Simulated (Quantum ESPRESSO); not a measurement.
# InP (F-43m): what a setting does to the phonons, part 5 of 8

Aim: how the phonons of InP (F-43m) move with one setting, and at what cost.

Quantum ESPRESSO 7.5; DFT LDA, scalar-relativistic, plane waves, PseudoDojo norm-conserving pseudopotentials.

So far. Step 18 (Linear response at Γ, cutoff 88 Ry): The highest optical mode without the LO-TO term lies at 304.2 cm⁻¹, +0.0 from the run before. Step 19 (The series together: ecutwfc): The loosest runs are far off; in its optical modes the run next to the reference lies 0.00 cm⁻¹ from it. The relaxed cell has a = 5.823 Å (conventional setting).

The database entry behind the starting cell differs from later determinations by our own check (0.1 to 0.3 % short, probably kX units), so it need not match the best structure at ambient conditions.

## 31. Ground state, k mesh 16×16×16

File scf.in:

```
 &control
    calculation='scf',
    prefix='x',
    outdir='./tmp',
    pseudo_dir='./pseudo',
    tprnfor=.true.,
    tstress=.true.,
 /
 &system
    ibrav=0,
    nat=2,
    ntyp=2,
    ecutwfc=70.0,
    occupations='fixed',
    nbnd=11,
 /
 &electrons
    conv_thr=1.0d-12,
    mixing_beta=0.7,
    electron_maxstep=100,
 /
ATOMIC_SPECIES
 In    114.8180  In.upf
 P      30.9738  P.upf
CELL_PARAMETERS angstrom
    -2.911347918    0.000000000    2.911347918
     0.000000000    2.911347918    2.911347918
    -2.911347918    2.911347918    0.000000000
ATOMIC_POSITIONS crystal
 In     0.000000000   0.000000000   0.000000000
 P      0.250000000   0.250000000   0.250000000
K_POINTS automatic
 16 16 16 0 0 0
```

On the command line:

```
$ OMP_NUM_THREADS=1 mpirun -n 4 pw.x -nk 4 -in scf.in > scf.out
```

Output:

```text
[banners, grids, parts of the stress and lines that vanish by symmetry left out]
[banner, memory and clock lines left out]
Program PWSCF v.7.5

[...]
kinetic-energy cutoff     =      70.0000  Ry
     charge density cutoff     =     280.0000  Ry
     scf convergence threshold =      1.0E-12
[...]
Exchange-correlation= SLA  PW   NOGX NOGC
                           (   1   4   0   0   0   0   0)
[...]
24 Sym. Ops. (no inversion) found
[...]
number of k points=   145
[...]
c_bands:  1 eigenvalues not converged
[...]
End of self-consistent calculation
[...]
highest occupied, lowest unoccupied level (ev):     7.1364    7.7312
!    total energy              =    -146.43886100 Ry
[...]
convergence has been achieved in  11 iterations
[...]
atom    1 type  1   force =    -0.00000000   -0.00000000   -0.00000000
     atom    2 type  2   force =     0.00000000   -0.00000000   -0.00000000
     Total force =     0.000000     Total SCF correction =     0.000000
[...]
total   stress  (Ry/bohr**3)                   (kbar)     P=        0.02
[...]
XML data file, charge density, pseudopotentials, collected wavefunctions
```

Elapsed: 47 s, on 4 MPI ranks of Intel Xeon Platinum 8259CL at 2.50GHz (Skylake/Cascade Lake), shared host.

## 32. Linear response at Γ, k mesh 16×16×16

It starts from a fresh copy of the ground state of step 31.

File ph.in:

```
phonons
 &inputph
    prefix='x',
    outdir='./tmp',
    fildyn='s.dyn',
    tr2_ph=1.0d-18,
    epsil=.true.,
 /
0.000000000000 0.000000000000 0.000000000000
```

On the command line:

```
$ OMP_NUM_THREADS=1 mpirun -n 4 ph.x -nk 4 -in ph.in > ph.out
```

Output:

```text
[banners, grids, parts of the stress and lines that vanish by symmetry left out]
[banner, memory and clock lines left out]
Program PHONON v.7.5

[...]
Exchange-correlation= PW
                           (   1   4   0   0   0   0   0)
[...]
kinetic-energy cut-off    =      70.0000  Ry
     charge density cut-off    =     280.0000  Ry
     convergence threshold     =      1.0E-18
[...]
Exchange-correlation= PW
                           (   1   4   0   0   0   0   0)
[...]
q = (   0.0000000   0.0000000   0.0000000 )
     25 Sym.Ops. (with q -> -q+G )
     G cutoff =  429.3527  (  26301 G-vectors)     FFT grid: ( 45, 45, 45)
     number of k points=   145
[...]
Mode symmetry, T_d (-43m)  point group:
[...]
Dielectric constant
[...]
End of electric fields calculation
          Dielectric constant in cartesian axis
          (      12.116163489      -0.000000000      -0.000000000 )
          (      -0.000000000      12.116163489       0.000000000 )
          (      -0.000000000       0.000000000      12.116163489 )
          Effective charges (d Force / dE) in cartesian axis without acoustic sum rule applied (asr)
           atom    1  In    Mean Z*:        2.46288
      Ex  (        2.46288        0.00000       -0.00000 )
      Ey  (        0.00000        2.46288       -0.00000 )
      Ez  (       -0.00000       -0.00000        2.46288 )
           atom    2  P     Mean Z*:       -2.46847
      Ex  (       -2.46847       -0.00000       -0.00000 )
      Ey  (       -0.00000       -2.46847        0.00000 )
      Ez  (       -0.00000        0.00000       -2.46847 )
          Effective charges Sum: Mean:       -0.00558
[...]
Effective charges (d Force / dE) in cartesian axis with asr applied:
           atom    1  In    Mean Z*:        2.46567
[...]
atom    2  P     Mean Z*:       -2.46567
[...]
Representation #   1 modes #   1   2   3
[...]
End of self-consistent calculation
     Convergence has been achieved
     Representation #   2 modes #   4   5   6
[...]
iter #   1   av.it.:  10.1
      thresh= 1.000E-02 alpha_mix =  0.700 |ddv_scf|^2 =  1.838E-06
```

Elapsed: 13 min, on 4 MPI ranks.

The run was cut off at its time limit.

## 33. The series together: k divisions

No sum rule. Series, by row:

| k divisions (longest) | mode 1 (cm⁻¹) | mode 2 (cm⁻¹) | mode 3 (cm⁻¹) | mode 4 (cm⁻¹) | mode 5 (cm⁻¹) | mode 6 (cm⁻¹) | mean ε∞ | pressure (GPa) | CPU time (s) |
| --- | --- | --- | --- | --- | --- | --- | --- | --- | --- |
| 2 | -2.15 | -2.15 | -2.15 | 313.2 | 313.2 | 313.2 | 817.1 | 4.11 | 227.1 |
| 3 | 1.2 | 1.2 | 1.2 | 308.3 | 308.3 | 308.3 | 174.8 | 0.86 | 206.1 |
| 4 | 0.53 | 0.53 | 0.53 | 305.8 | 305.8 | 305.8 | 73.22 | 0.18 | 351.8 |
| 6 | -1.84 | -1.84 | -1.84 | 304.5 | 304.5 | 304.5 | 28.38 | -0.02 | 623.8 |
| 8 | 1.19 | 1.19 | 1.19 | 304.2 | 304.2 | 304.2 | 18.14 | -0.01 | 1031 |

Shifts of the modes along the series. Frequency less that of the tightest run, optical mode 1 against k divisions:

| k divisions | frequency less that of the tightest run, optical mode 1 (cm⁻¹) |
| --- | --- |
| 2.00 | 8.97 |
| 3.00 | 4.05 |
| 4.00 | 1.57 |
| 6.00 | 0.23 |
| 8.00 | 0 |

The optical modes lie up to 9.0 cm⁻¹ from the reference run of the series, and 0.23 cm⁻¹ in the run next to it. These are the frequencies of ph.x before the sum rule.

## 34. Self-consistent run for the response, ecutrho 280 Ry

scf.in: that of step 31 with these lines changed.

```diff
@@ -32,2 +32,2 @@
 K_POINTS automatic
- 16 16 16 0 0 0
+ 12 12 12 0 0 0
```

On the command line:

```
$ OMP_NUM_THREADS=1 mpirun -n 4 pw.x -nk 4 -in scf.in > scf.out
```

Output:

```text
[banners, grids, parts of the stress and lines that vanish by symmetry left out]
[banner, memory and clock lines left out]
Program PWSCF v.7.5

[...]
kinetic-energy cutoff     =      70.0000  Ry
     charge density cutoff     =     280.0000  Ry
     scf convergence threshold =      1.0E-12
[...]
Exchange-correlation= SLA  PW   NOGX NOGC
                           (   1   4   0   0   0   0   0)
[...]
24 Sym. Ops. (no inversion) found
[...]
number of k points=    72
[...]
c_bands:  1 eigenvalues not converged
[...]
End of self-consistent calculation
[...]
highest occupied, lowest unoccupied level (ev):     7.1365    7.7313
!    total energy              =    -146.43884934 Ry
[...]
convergence has been achieved in  11 iterations
[...]
atom    1 type  1   force =     0.00000000    0.00000000   -0.00000000
     atom    2 type  2   force =     0.00000000    0.00000000   -0.00000000
     Total force =     0.000000     Total SCF correction =     0.000000
[...]
total   stress  (Ry/bohr**3)                   (kbar)     P=       -0.01
[...]
XML data file, charge density, pseudopotentials, collected wavefunctions
```

Run time: 26 s. Hardware: 4 MPI ranks.

## 35. Linear response at Γ, ecutrho 280 Ry

The density cutoff sets the real-space grid. Four times the wave cutoff is exact for the density of norm-conserving files; finer grids help exchange and correlation, core corrections and augmentation charges.

It starts from a fresh copy of the ground state of step 34.

ph.in is that of step 32.

On the command line:

```
$ OMP_NUM_THREADS=1 mpirun -n 4 ph.x -nk 4 -in ph.in > ph.out
```

Output:

```text
[banners, grids, parts of the stress and lines that vanish by symmetry left out]
[banner, memory and clock lines left out]
Program PHONON v.7.5

[...]
Exchange-correlation= PW
                           (   1   4   0   0   0   0   0)
[...]
kinetic-energy cut-off    =      70.0000  Ry
     charge density cut-off    =     280.0000  Ry
     convergence threshold     =      1.0E-18
[...]
Exchange-correlation= PW
                           (   1   4   0   0   0   0   0)
[...]
q = (   0.0000000   0.0000000   0.0000000 )
     25 Sym.Ops. (with q -> -q+G )
     G cutoff =  429.3527  (  26301 G-vectors)     FFT grid: ( 45, 45, 45)
     number of k points=    72
[...]
Mode symmetry, T_d (-43m)  point group:
[...]
Dielectric constant
[...]
[... iterations left out ...]
      iter #   4   av.it.:  16.3
      thresh= 1.624E-06 alpha_mix =  0.700 |ddv_scf|^2 =  4.242E-11
```

The job ended after 2.2 min (4 MPI ranks).

The run was cut off at its time limit.

## 36. Self-consistent run for the response, ecutrho 420 Ry

scf.in: that of step 34 with these lines changed.

```diff
@@ -13,2 +13,3 @@
     ecutwfc=70.0,
+    ecutrho=420.0,
     occupations='fixed',
```

On the command line:

```
$ OMP_NUM_THREADS=1 mpirun -n 4 pw.x -nk 4 -in scf.in > scf.out
```

Output:

```text
[banners, grids, parts of the stress and lines that vanish by symmetry left out]
[banner, memory and clock lines left out]
Program PWSCF v.7.5

[...]
kinetic-energy cutoff     =      70.0000  Ry
     charge density cutoff     =     420.0000  Ry
     scf convergence threshold =      1.0E-12
[...]
Exchange-correlation= SLA  PW   NOGX NOGC
                           (   1   4   0   0   0   0   0)
[...]
24 Sym. Ops. (no inversion) found
[...]
number of k points=    72
[...]
c_bands:  1 eigenvalues not converged
[...]
End of self-consistent calculation
[...]
highest occupied, lowest unoccupied level (ev):     7.1365    7.7313
!    total energy              =    -146.43884934 Ry
[...]
convergence has been achieved in  11 iterations
[...]
atom    1 type  1   force =     0.00000000   -0.00000000    0.00000000
     atom    2 type  2   force =     0.00000000    0.00000000   -0.00000000
     Total force =     0.000000     Total SCF correction =     0.000000
[...]
total   stress  (Ry/bohr**3)                   (kbar)     P=       -0.01
[...]
XML data file, charge density, pseudopotentials, collected wavefunctions
```

Wall time 26 s (4 MPI ranks).

## 37. Zone-centre response, ecutrho 420 Ry

It starts from a fresh copy of the ground state of step 36.

ph.in is that of step 35.

On the command line:

```
$ OMP_NUM_THREADS=1 mpirun -n 4 ph.x -nk 4 -in ph.in > ph.out
```

Output:

```text
[banners, grids, parts of the stress and lines that vanish by symmetry left out]
[banner, memory and clock lines left out]
Program PHONON v.7.5

[...]
Exchange-correlation= PW
                           (   1   4   0   0   0   0   0)
[...]
kinetic-energy cut-off    =      70.0000  Ry
     charge density cut-off    =     420.0000  Ry
     convergence threshold     =      1.0E-18
[...]
Exchange-correlation= PW
                           (   1   4   0   0   0   0   0)
[...]
q = (   0.0000000   0.0000000   0.0000000 )
     25 Sym.Ops. (with q -> -q+G )
     G cutoff =  644.0291  (  48455 G-vectors)     FFT grid: ( 54, 54, 54)
     G cutoff =  429.3527  (  26301 G-vectors)  smooth grid: ( 45, 45, 45)
     number of k points=    72
[...]
Mode symmetry, T_d (-43m)  point group:
[...]
Dielectric constant
[...]
[... iterations left out ...]
      iter #   5   av.it.:  16.3
      thresh= 4.954E-07 alpha_mix =  0.700 |ddv_scf|^2 =  4.727E-13
```

Run time: 2.6 min. Hardware: 4 MPI ranks.

The run was cut off at its time limit.

## 38. Ground state, ecutrho 560 Ry

scf.in: that of step 36 with these lines changed.

```diff
@@ -13,3 +13,3 @@
     ecutwfc=70.0,
-    ecutrho=420.0,
+    ecutrho=560.0,
     occupations='fixed',
```

On the command line:

```
$ OMP_NUM_THREADS=1 mpirun -n 4 pw.x -nk 4 -in scf.in > scf.out
```

Output:

```text
[banners, grids, parts of the stress and lines that vanish by symmetry left out]
[banner, memory and clock lines left out]
Program PWSCF v.7.5

[...]
kinetic-energy cutoff     =      70.0000  Ry
     charge density cutoff     =     560.0000  Ry
     scf convergence threshold =      1.0E-12
[...]
Exchange-correlation= SLA  PW   NOGX NOGC
                           (   1   4   0   0   0   0   0)
[...]
24 Sym. Ops. (no inversion) found
[...]
number of k points=    72
[...]
c_bands:  1 eigenvalues not converged
[...]
End of self-consistent calculation
[...]
highest occupied, lowest unoccupied level (ev):     7.1365    7.7313
!    total energy              =    -146.43884934 Ry
[...]
convergence has been achieved in  11 iterations
[...]
atom    1 type  1   force =    -0.00000000    0.00000000   -0.00000000
     atom    2 type  2   force =     0.00000000   -0.00000000    0.00000000
     Total force =     0.000000     Total SCF correction =     0.000000
[...]
total   stress  (Ry/bohr**3)                   (kbar)     P=       -0.01
[...]
XML data file, charge density, pseudopotentials, collected wavefunctions
```

Elapsed: 32 s, on 4 MPI ranks.

## 39. Zone-centre response, ecutrho 560 Ry

It starts from a fresh copy of the ground state of step 38.

ph.in is that of step 37.

On the command line:

```
$ OMP_NUM_THREADS=1 mpirun -n 4 ph.x -nk 4 -in ph.in > ph.out
```

Output:

```text
[banners, grids, parts of the stress and lines that vanish by symmetry left out]
[banner, memory and clock lines left out]
Program PHONON v.7.5

[...]
Exchange-correlation= PW
                           (   1   4   0   0   0   0   0)
[...]
kinetic-energy cut-off    =      70.0000  Ry
     charge density cut-off    =     560.0000  Ry
     convergence threshold     =      1.0E-18
[...]
Exchange-correlation= PW
                           (   1   4   0   0   0   0   0)
[...]
q = (   0.0000000   0.0000000   0.0000000 )
     25 Sym.Ops. (with q -> -q+G )
     G cutoff =  858.7055  (  74825 G-vectors)     FFT grid: ( 60, 60, 60)
     G cutoff =  429.3527  (  26301 G-vectors)  smooth grid: ( 45, 45, 45)
     number of k points=    72
[...]
Mode symmetry, T_d (-43m)  point group:
[...]
Dielectric constant
[...]
[... iterations left out ...]
      iter #   6   av.it.:  15.9
      thresh= 5.870E-08 alpha_mix =  0.700 |ddv_scf|^2 =  4.707E-15
```

Wall time 3 min (4 MPI ranks).

The run was cut off at its time limit.

## 40. Self-consistent run for the response, ecutrho 700 Ry

scf.in: that of step 38 with these lines changed.

```diff
@@ -13,3 +13,3 @@
     ecutwfc=70.0,
-    ecutrho=560.0,
+    ecutrho=700.0,
     occupations='fixed',
```

On the command line:

```
$ OMP_NUM_THREADS=1 mpirun -n 4 pw.x -nk 4 -in scf.in > scf.out
```

Output:

```text
[banners, grids, parts of the stress and lines that vanish by symmetry left out]
[banner, memory and clock lines left out]
Program PWSCF v.7.5

[...]
kinetic-energy cutoff     =      70.0000  Ry
     charge density cutoff     =     700.0000  Ry
     scf convergence threshold =      1.0E-12
[...]
Exchange-correlation= SLA  PW   NOGX NOGC
                           (   1   4   0   0   0   0   0)
[...]
24 Sym. Ops. (no inversion) found
[...]
number of k points=    72
[...]
c_bands:  1 eigenvalues not converged
[...]
End of self-consistent calculation
[...]
highest occupied, lowest unoccupied level (ev):     7.1365    7.7313
!    total energy              =    -146.43884934 Ry
[...]
convergence has been achieved in  11 iterations
[...]
atom    1 type  1   force =     0.00000000    0.00000000    0.00000000
     atom    2 type  2   force =    -0.00000000    0.00000000    0.00000000
     Total force =     0.000000     Total SCF correction =     0.000000
[...]
total   stress  (Ry/bohr**3)                   (kbar)     P=       -0.01
[...]
XML data file, charge density, pseudopotentials, collected wavefunctions
```

Run time: 34 s. Hardware: 4 MPI ranks.

## 41. Linear response at Γ, ecutrho 700 Ry

It starts from a fresh copy of the ground state of step 40.

ph.in is that of step 39.

On the command line:

```
$ OMP_NUM_THREADS=1 mpirun -n 4 ph.x -nk 4 -in ph.in > ph.out
```

Output:

```text
[banners, grids, parts of the stress and lines that vanish by symmetry left out]
[banner, memory and clock lines left out]
Program PHONON v.7.5

[...]
Exchange-correlation= PW
                           (   1   4   0   0   0   0   0)
[...]
kinetic-energy cut-off    =      70.0000  Ry
     charge density cut-off    =     700.0000  Ry
     convergence threshold     =      1.0E-18
[...]
Exchange-correlation= PW
                           (   1   4   0   0   0   0   0)
[...]
q = (   0.0000000   0.0000000   0.0000000 )
     25 Sym.Ops. (with q -> -q+G )
     G cutoff = 1073.3819  ( 103979 G-vectors)     FFT grid: ( 72, 72, 72)
     G cutoff =  429.3527  (  26301 G-vectors)  smooth grid: ( 45, 45, 45)
     number of k points=    72
[...]
Mode symmetry, T_d (-43m)  point group:
[...]
Dielectric constant
[...]
[... iterations left out ...]
      iter #   7   av.it.:  16.6
      thresh= 5.219E-09 alpha_mix =  0.700 |ddv_scf|^2 =  5.785E-17
```

Run time: 3.9 min. Hardware: 4 MPI ranks.

The run was cut off at its time limit.

## 42. Ground state, ecutrho 840 Ry

scf.in: that of step 40 with these lines changed.

```diff
@@ -13,3 +13,3 @@
     ecutwfc=70.0,
-    ecutrho=700.0,
+    ecutrho=840.0,
     occupations='fixed',
```

On the command line:

```
$ OMP_NUM_THREADS=1 mpirun -n 4 pw.x -nk 4 -in scf.in > scf.out
```

Output:

```text
[banners, grids, parts of the stress and lines that vanish by symmetry left out]
[banner, memory and clock lines left out]
Program PWSCF v.7.5

[...]
kinetic-energy cutoff     =      70.0000  Ry
     charge density cutoff     =     840.0000  Ry
     scf convergence threshold =      1.0E-12
[...]
Exchange-correlation= SLA  PW   NOGX NOGC
                           (   1   4   0   0   0   0   0)
[...]
24 Sym. Ops. (no inversion) found
[...]
number of k points=    72
[...]
c_bands:  1 eigenvalues not converged
[...]
End of self-consistent calculation
[...]
highest occupied, lowest unoccupied level (ev):     7.1365    7.7313
!    total energy              =    -146.43884934 Ry
[...]
convergence has been achieved in  11 iterations
[...]
atom    1 type  1   force =     0.00000000    0.00000000    0.00000000
     atom    2 type  2   force =     0.00000000    0.00000000    0.00000000
     Total force =     0.000000     Total SCF correction =     0.000000
[...]
total   stress  (Ry/bohr**3)                   (kbar)     P=       -0.01
[...]
XML data file, charge density, pseudopotentials, collected wavefunctions
```

Wall time 29 s (4 MPI ranks); 1.9 min of CPU time.

## 43. Linear response at Γ, ecutrho 840 Ry

It starts from a fresh copy of the ground state of step 42.

ph.in is that of step 41.

On the command line:

```
$ OMP_NUM_THREADS=1 mpirun -n 4 ph.x -nk 4 -in ph.in > ph.out
```

Output:

```text
[banners, grids, parts of the stress and lines that vanish by symmetry left out]
[banner, memory and clock lines left out]
Program PHONON v.7.5

[...]
Exchange-correlation= PW
                           (   1   4   0   0   0   0   0)
[...]
kinetic-energy cut-off    =      70.0000  Ry
     charge density cut-off    =     840.0000  Ry
     convergence threshold     =      1.0E-18
[...]
Exchange-correlation= PW
                           (   1   4   0   0   0   0   0)
[...]
q = (   0.0000000   0.0000000   0.0000000 )
     25 Sym.Ops. (with q -> -q+G )
     G cutoff = 1288.0582  ( 136787 G-vectors)     FFT grid: ( 72, 72, 72)
     G cutoff =  429.3527  (  26301 G-vectors)  smooth grid: ( 45, 45, 45)
     number of k points=    72
[...]
Mode symmetry, T_d (-43m)  point group:
[...]
Dielectric constant
[...]
End of electric fields calculation
          Dielectric constant in cartesian axis
          (      13.173457382       0.000000000      -0.000000000 )
          (      -0.000000000      13.173457382      -0.000000000 )
          (       0.000000000       0.000000000      13.173457382 )
          Effective charges (d Force / dE) in cartesian axis without acoustic sum rule applied (asr)
           atom    1  In    Mean Z*:        2.46921
      Ex  (        2.46921        0.00000        0.00000 )
      Ey  (        0.00000        2.46921       -0.00000 )
      Ez  (        0.00000       -0.00000        2.46921 )
           atom    2  P     Mean Z*:       -2.49197
      Ex  (       -2.49197        0.00000        0.00000 )
      Ey  (        0.00000       -2.49197       -0.00000 )
      Ez  (        0.00000       -0.00000       -2.49197 )
          Effective charges Sum: Mean:       -0.02276
[...]
Effective charges (d Force / dE) in cartesian axis with asr applied:
           atom    1  In    Mean Z*:        2.48059
[...]
atom    2  P     Mean Z*:       -2.48059
[...]
Representation #   1 modes #   1   2   3
[...]
[... iterations left out ...]
      iter #   5   av.it.:  17.0
      thresh= 1.635E-07 alpha_mix =  0.700 |ddv_scf|^2 =  9.520E-15
```

Elapsed: 6.1 min, on 4 MPI ranks.

The run was cut off at its time limit.

(Part 5 of 8 ends here.)

[Host names and launcher messages were left out of these logs when they were recorded.]

[Logs are printed without paths, hosts, clocks, repeated set-up lines and the standing remarks that a program may print on its own settings, such as how far it seeks lower states.]

[Hosts, paths, dates, database ids (printed as entryN), source tags and the programs' standing remarks are cut or masked in the printed files.]
